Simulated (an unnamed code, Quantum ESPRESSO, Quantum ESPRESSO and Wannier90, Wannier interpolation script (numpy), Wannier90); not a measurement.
# MnPd: anomalous Hall and Nernst conductivities from Wannier functions

How large a transverse current does the Berry curvature of MnPd drive, and how does it follow the filling?

Main program and level: Quantum ESPRESSO and Wannier90; PBE, plane waves, spinors with spin–orbit coupling; Wannier interpolation.

Report form: the programs' logs are mostly left out.

In doubt: a PseudoDojo file used here is known to give poor structures and forces, which bears on pressures, cells, forces and phonons.

**1. The starting structure**

The structure is cubic, space group Pm-3m (No. 221). The conventional cell has a = 3.110 Å, b = 3.110 Å, c = 3.110 Å, α = 90.00°, β = 90.00°, γ = 90.00°. Nearest to Mn lie 8 Pd at 2.69 Å. Nearest to Pd lie 8 Mn at 2.69 Å. Farther neighbours are not listed.

The cell is taken from the Materials Project. The cell comes from a database of computed structures and need not be a phase that has been made.

**2. SCF on spinors**

Anomalous and spin Hall currents need spin–orbit coupling here, so the states are spinors from the start. The run fixes the density and the energy scale for the windows of the Wannier step. With the coupling on, the direction of the moments lowers the symmetry and decides which components may be finite.

Starting order: parallel moments, majority spin along (0.00, 0.00, 1.00).

Input file scf.in:

```
&control
  calculation = 'scf', prefix = 'w', outdir = './tmp', pseudo_dir = './pseudo'
/
&system
  ibrav = 0, nat = 2, ntyp = 2
  ecutwfc = 66
  occupations = 'smearing', smearing = 'fd', degauss = 0.003675
  nbnd = 55
  noncolin = .true., lspinorb = .true.
  starting_magnetization(1) = 0.350, angle1(1) = 0.0000, angle2(1) = 0.0000
/
&electrons
  conv_thr = 1e-09, mixing_beta = 0.1, mixing_mode = 'plain', electron_maxstep = 100
/
CELL_PARAMETERS angstrom
 3.11012508 0.00000000 0.00000000
 0.00000000 3.11012508 0.00000000
 0.00000000 0.00000000 3.11012508
ATOMIC_SPECIES
 Mn 1.0 Mn.upf
 Pd 1.0 Pd.upf
ATOMIC_POSITIONS crystal
 Mn 0.00000000 0.00000000 0.00000000
 Pd 0.50000000 0.50000000 0.50000000
K_POINTS automatic
 7 7 7 0 0 0
```

Command:

```
$ OMP_NUM_THREADS=1 mpirun -n 2 pw.x -nk 2 -in scf.in > scf.out
```

The job ended after 79 s (2 MPI ranks of Arm Neoverse V1, shared host).

This step gave:

- Fermi energy: 17.47 eV
- magnetization: 0, 0, 4.53 μB
- absolute magnetization: 4.6 μB

Spin moment in the sphere by atom:

```
atom  x (μB)  y (μB)  z (μB)  size
 Mn1    0.00    0.00    3.99  3.99
 Pd2    0.00    0.00    0.40  0.40
```

The run ends ferromagnetic, in the typed pattern.

**3. Reference path**

A path that lies mostly off the mesh serves as the test of the interpolation.

Input file bands.in:

```
&control
  calculation = 'bands', prefix = 'w', outdir = './tmp', pseudo_dir = './pseudo', verbosity = 'low'
/
&system
  ibrav = 0, nat = 2, ntyp = 2
  ecutwfc = 66
  occupations = 'smearing', smearing = 'fd', degauss = 0.003675
  nbnd = 55
  noncolin = .true., lspinorb = .true.
  starting_magnetization(1) = 0.350, angle1(1) = 0.0000, angle2(1) = 0.0000
/
&electrons
  conv_thr = 1e-09, mixing_beta = 0.1, mixing_mode = 'plain', electron_maxstep = 100, diago_full_acc = .true.
/
CELL_PARAMETERS angstrom
 3.11012508 0.00000000 0.00000000
 0.00000000 3.11012508 0.00000000
 0.00000000 0.00000000 3.11012508
ATOMIC_SPECIES
 Mn 1.0 Mn.upf
 Pd 1.0 Pd.upf
ATOMIC_POSITIONS crystal
 Mn 0.00000000 0.00000000 0.00000000
 Pd 0.50000000 0.50000000 0.50000000
K_POINTS crystal_b
6
 0.00000000 0.00000000 0.00000000 10
 0.00000000 0.50000000 0.00000000 10
 0.50000000 0.50000000 0.00000000 10
 0.00000000 0.00000000 0.00000000 10
 0.50000000 0.50000000 0.50000000 10
 0.00000000 0.50000000 0.00000000 10
```

Command:

```
$ OMP_NUM_THREADS=1 mpirun -n 2 pw.x -nk 2 -in bands.in > bands.out
```

Wall time 18 s (2 MPI ranks).

The run ended with an error.

**4. States on the Wannier mesh**

This interface needs every point of a uniform mesh, without symmetry, and many empty states for the outer window.

Input file nscf.in:

```
&control
  calculation = 'nscf', prefix = 'w', outdir = './tmp', pseudo_dir = './pseudo', verbosity = 'low'
/
&system
  ibrav = 0, nat = 2, ntyp = 2
  ecutwfc = 66
  occupations = 'smearing', smearing = 'fd', degauss = 0.003675
  nbnd = 90
  noncolin = .true., lspinorb = .true.
  starting_magnetization(1) = 0.350, angle1(1) = 0.0000, angle2(1) = 0.0000
  nosym = .true., noinv = .true.
/
&electrons
  conv_thr = 1e-09, mixing_beta = 0.1, mixing_mode = 'plain', electron_maxstep = 100, diago_full_acc = .true.
/
CELL_PARAMETERS angstrom
 3.11012508 0.00000000 0.00000000
 0.00000000 3.11012508 0.00000000
 0.00000000 0.00000000 3.11012508
ATOMIC_SPECIES
 Mn 1.0 Mn.upf
 Pd 1.0 Pd.upf
ATOMIC_POSITIONS crystal
 Mn 0.00000000 0.00000000 0.00000000
 Pd 0.50000000 0.50000000 0.50000000
K_POINTS crystal
125
 0.0000000000 0.0000000000 0.0000000000 0.00800000
 0.0000000000 0.0000000000 0.2000000000 0.00800000
 0.0000000000 0.0000000000 0.4000000000 0.00800000
 ... (the rest of the uniform mesh)
```

Command:

```
$ OMP_NUM_THREADS=1 mpirun -n 2 pw.x -nk 2 -in nscf.in > nscf.out
```

Run time: 3.9 min. Hardware: 2 MPI ranks; 7.9 min of CPU time.

**5. The interface to Wannier90**

Overlaps between neighbouring points give spreads and the position operator; the spin matrices serve the spin current.

Input file pw2wan.in:

```
&inputpp
  outdir = './tmp', prefix = 'w', seedname = 'w'
  write_mmn = .true., write_amn = .true., write_spn = .true., spn_formatted = .true.
/
```

Command:

```
$ OMP_NUM_THREADS=1 mpirun -n 2 pw2wannier90.x -in pw2wan.in > pw2wannier90.out
```

Run time: 60 s. Hardware: 2 MPI ranks; 2 min of CPU time.

**6. Wannier90**

The subspace is chosen for smoothness across the zone with the frozen states kept; with no localisation steps the functions are the projections of the trial orbitals on that subspace.

Input file w.win:

```
num_wann = 36
num_bands = 74
exclude_bands = 1-16
dis_win_max = 60.93
dis_froz_max = 20.47
dis_num_iter = 100
dis_conv_tol = 1e-7
dis_mix_ratio = 0.8
num_iter = 0
conv_tol = 1e-6
conv_window = 4
num_print_cycles = 50
guiding_centres = true
spinors = true
spn_formatted = true
write_u_matrices = true
begin projections
f=0.000000,0.000000,0.000000:s;p;d
f=0.500000,0.500000,0.500000:s;p;d
end projections
begin unit_cell_cart
ang
 3.11012508 0.00000000 0.00000000
 0.00000000 3.11012508 0.00000000
 0.00000000 0.00000000 3.11012508
end unit_cell_cart
begin atoms_frac
Mn 0.00000000 0.00000000 0.00000000
Pd 0.50000000 0.50000000 0.50000000
end atoms_frac
mp_grid = 5 5 5
begin kpoints
 0.0000000000 0.0000000000 0.0000000000
 0.0000000000 0.0000000000 0.2000000000
 0.0000000000 0.0000000000 0.4000000000
 ... (the rest of the uniform mesh)
end kpoints
```

Command:

```
$ OMP_NUM_THREADS=1 mpirun -n 2 wannier90.x w > wannier90.out
```

This step gave:

| Quantity | Value |
| --- | --- |
| gauge-invariant spread | 24.22 Å² |
| diagonal spread | 1.56e-5 Å² |
| off-diagonal spread | 18.45 Å² |
| total spread | 42.67 Å² |

**7. Hall conductivity by postw90**

postw90 sums the same curvature point by point at zero temperature, here on a coarse mesh as a check of size and sign.

Input file w.win:

```
(the same file with)
berry = true
berry_task = ahc
berry_kmesh = 15 15 15
berry_curv_adpt_kmesh = 3
berry_curv_adpt_kmesh_thresh = 200
fermi_energy_min = 16.4734
fermi_energy_max = 18.4734
fermi_energy_step = 0.1
```

Command:

```
$ OMP_NUM_THREADS=1 mpirun -n 2 postw90.x w > ahc.out
```

T = 0 K, mesh [15, 15, 15]. The anomalous Hall conductivity, xy by shift of the Fermi energy, zero at the Fermi energy typed for the model:

```
shift of the Fermi energy (eV)  anomalous Hall conductivity, xy (S/cm)
                        -1.000                                    -286
                        -0.900                                    -586
                        -0.800                                    -508
                        -0.700                                    -312
                        -0.600                                    -158
                        -0.500                                    -150
                        -0.400                                    -111
                        -0.300                                    -111
                        -0.200                                     -64
                        -0.100                                    -174
                         0.000                                    -374
                         0.100                                   -74.3
                         0.200                                    -114
                         0.300                                     293
                         0.400                                   -27.4
                         0.500                                    -105
                         0.600                                    -506
                         0.700                                    -344
                         0.800                                    -208
                         0.900                                    -846
                         1.000                                    -540
```

The scan is centred on the Fermi energy typed for the model. At zero temperature and on this coarse mesh it is a rough check.

**8. Interpolation on dense meshes**

Now the model is summed over the zone. Several meshes show the convergence; the finer ones use the symmetry of the state to skip equivalent points.

A script takes Wannier90's subspace and gauge as they are, with no iterations of its own, and reads the exact spin matrices. Pairs of states closer than 0.02 eV are damped in the spin and orbital sums (the key broadening serves the optics alone). Meshes are rounded to multiples of the Wannier mesh, and the results are averaged over the point group, which imposes its zeros and equalities. The key l_leaves_out drops the listed p shells from the orbital operator. Vectors are given as (σ_yz, σ_zx, σ_xy). The axis is that of the majority spin, which the programs print as a positive magnetization (up less down electrons); the magnetic moment of electrons points against their spin, so papers that count along it give the other sign.

Input file berry.in:

```
seed = w
model = wannier90
reduce_mesh = true
fermi_energy = 17.47342
temperature = 100
threads = 2
electrons = 17
moments = -0.000 0.000 3.986  0.000 -0.000 0.397
meshes = 20 20 20  40 40 40  60 60 60
outer_window = 9.07 60.93
frozen_window = 9.07 20.47
l_leaves_out = 2 5  # p shells of the metals
broadening = 0.2
plane = -0.5 -0.5 -0.0  1 0 0  0 1 0
plane_points = 61
node_window = 0.2
node_mesh = 14
```

Command:

```
$ python berry.py berry.in
```

Wall time 95 s (2 threads); peak memory 0.6 GiB.

The model could not be held against a path, so its sums are not taken as properties.

Numbers from this step:

```
least singular value of the projections : 0.2020
```

**9. Spin Hall conductivity by postw90**

postw90 gives one component by its own formula, as a check of size and sign.

Input file w.win:

```
(the same file with)
berry = true
berry_task = shc
shc_method = qiao
berry_kmesh = 15 15 15
shc_alpha = 1
shc_beta = 2
shc_gamma = 3
kubo_adpt_smr = false
kubo_smr_fixed_en_width = 0.1
fermi_energy_min = 16.4734
fermi_energy_max = 18.4734
fermi_energy_step = 0.1
```

Command:

```
$ OMP_NUM_THREADS=1 mpirun -n 2 postw90.x w > shc.out
```

T = 0 K, mesh [15, 15, 15]. Spin Hall conductivity, z:xy against shift of the Fermi energy, zero at the Fermi energy typed for the model:

```
shift of the Fermi energy (eV)  spin Hall conductivity, z:xy ((hbar/e) S/cm)
                        -1.000                                           278
                        -0.900                                           330
                        -0.800                                           302
                        -0.700                                           206
                        -0.600                                          84.5
                        -0.500                                          68.5
                        -0.400                                          78.4
                        -0.300                                          77.9
                        -0.200                                          67.3
                        -0.100                                         -66.8
                         0.000                                            83
                         0.100                                          76.3
                         0.200                                          21.3
                         0.300                                           168
                         0.400                                          53.8
                         0.500                                          18.4
                         0.600                                          26.4
                         0.700                                         -10.6
                         0.800                                           0.9
                         0.900                                          -138
                         1.000                                         -99.8
```

The scan is centred on the Fermi energy typed for the model. At zero temperature and on this coarse mesh it is a rough check.

**10. Outcome**

| Quantity | Value |
| --- | --- |
| Hall conductivities | none obtained |

No Hall value is taken from this chain: the model could not be checked on a path, as told above.

[Logs and program files are shortened in this print: banners, set-up blocks, solver, clock and traceback lines can be left out without a mark of their own.]

[Logs are printed without paths, hosts, clocks, repeated set-up lines and the standing remarks that a program may print on its own settings, such as how far it seeks lower states.]

[Hosts, paths, dates, database ids (printed as entryN), source tags and the programs' standing remarks are cut or masked in the printed files.]

[Where a cell is said to come from a database of computed structures, the database is the Materials Project.]

[Lattice constants of own cells that a recipe calls measured were typed without a cited source.]

[This study's Quantum ESPRESSO runs used version 7.5.]
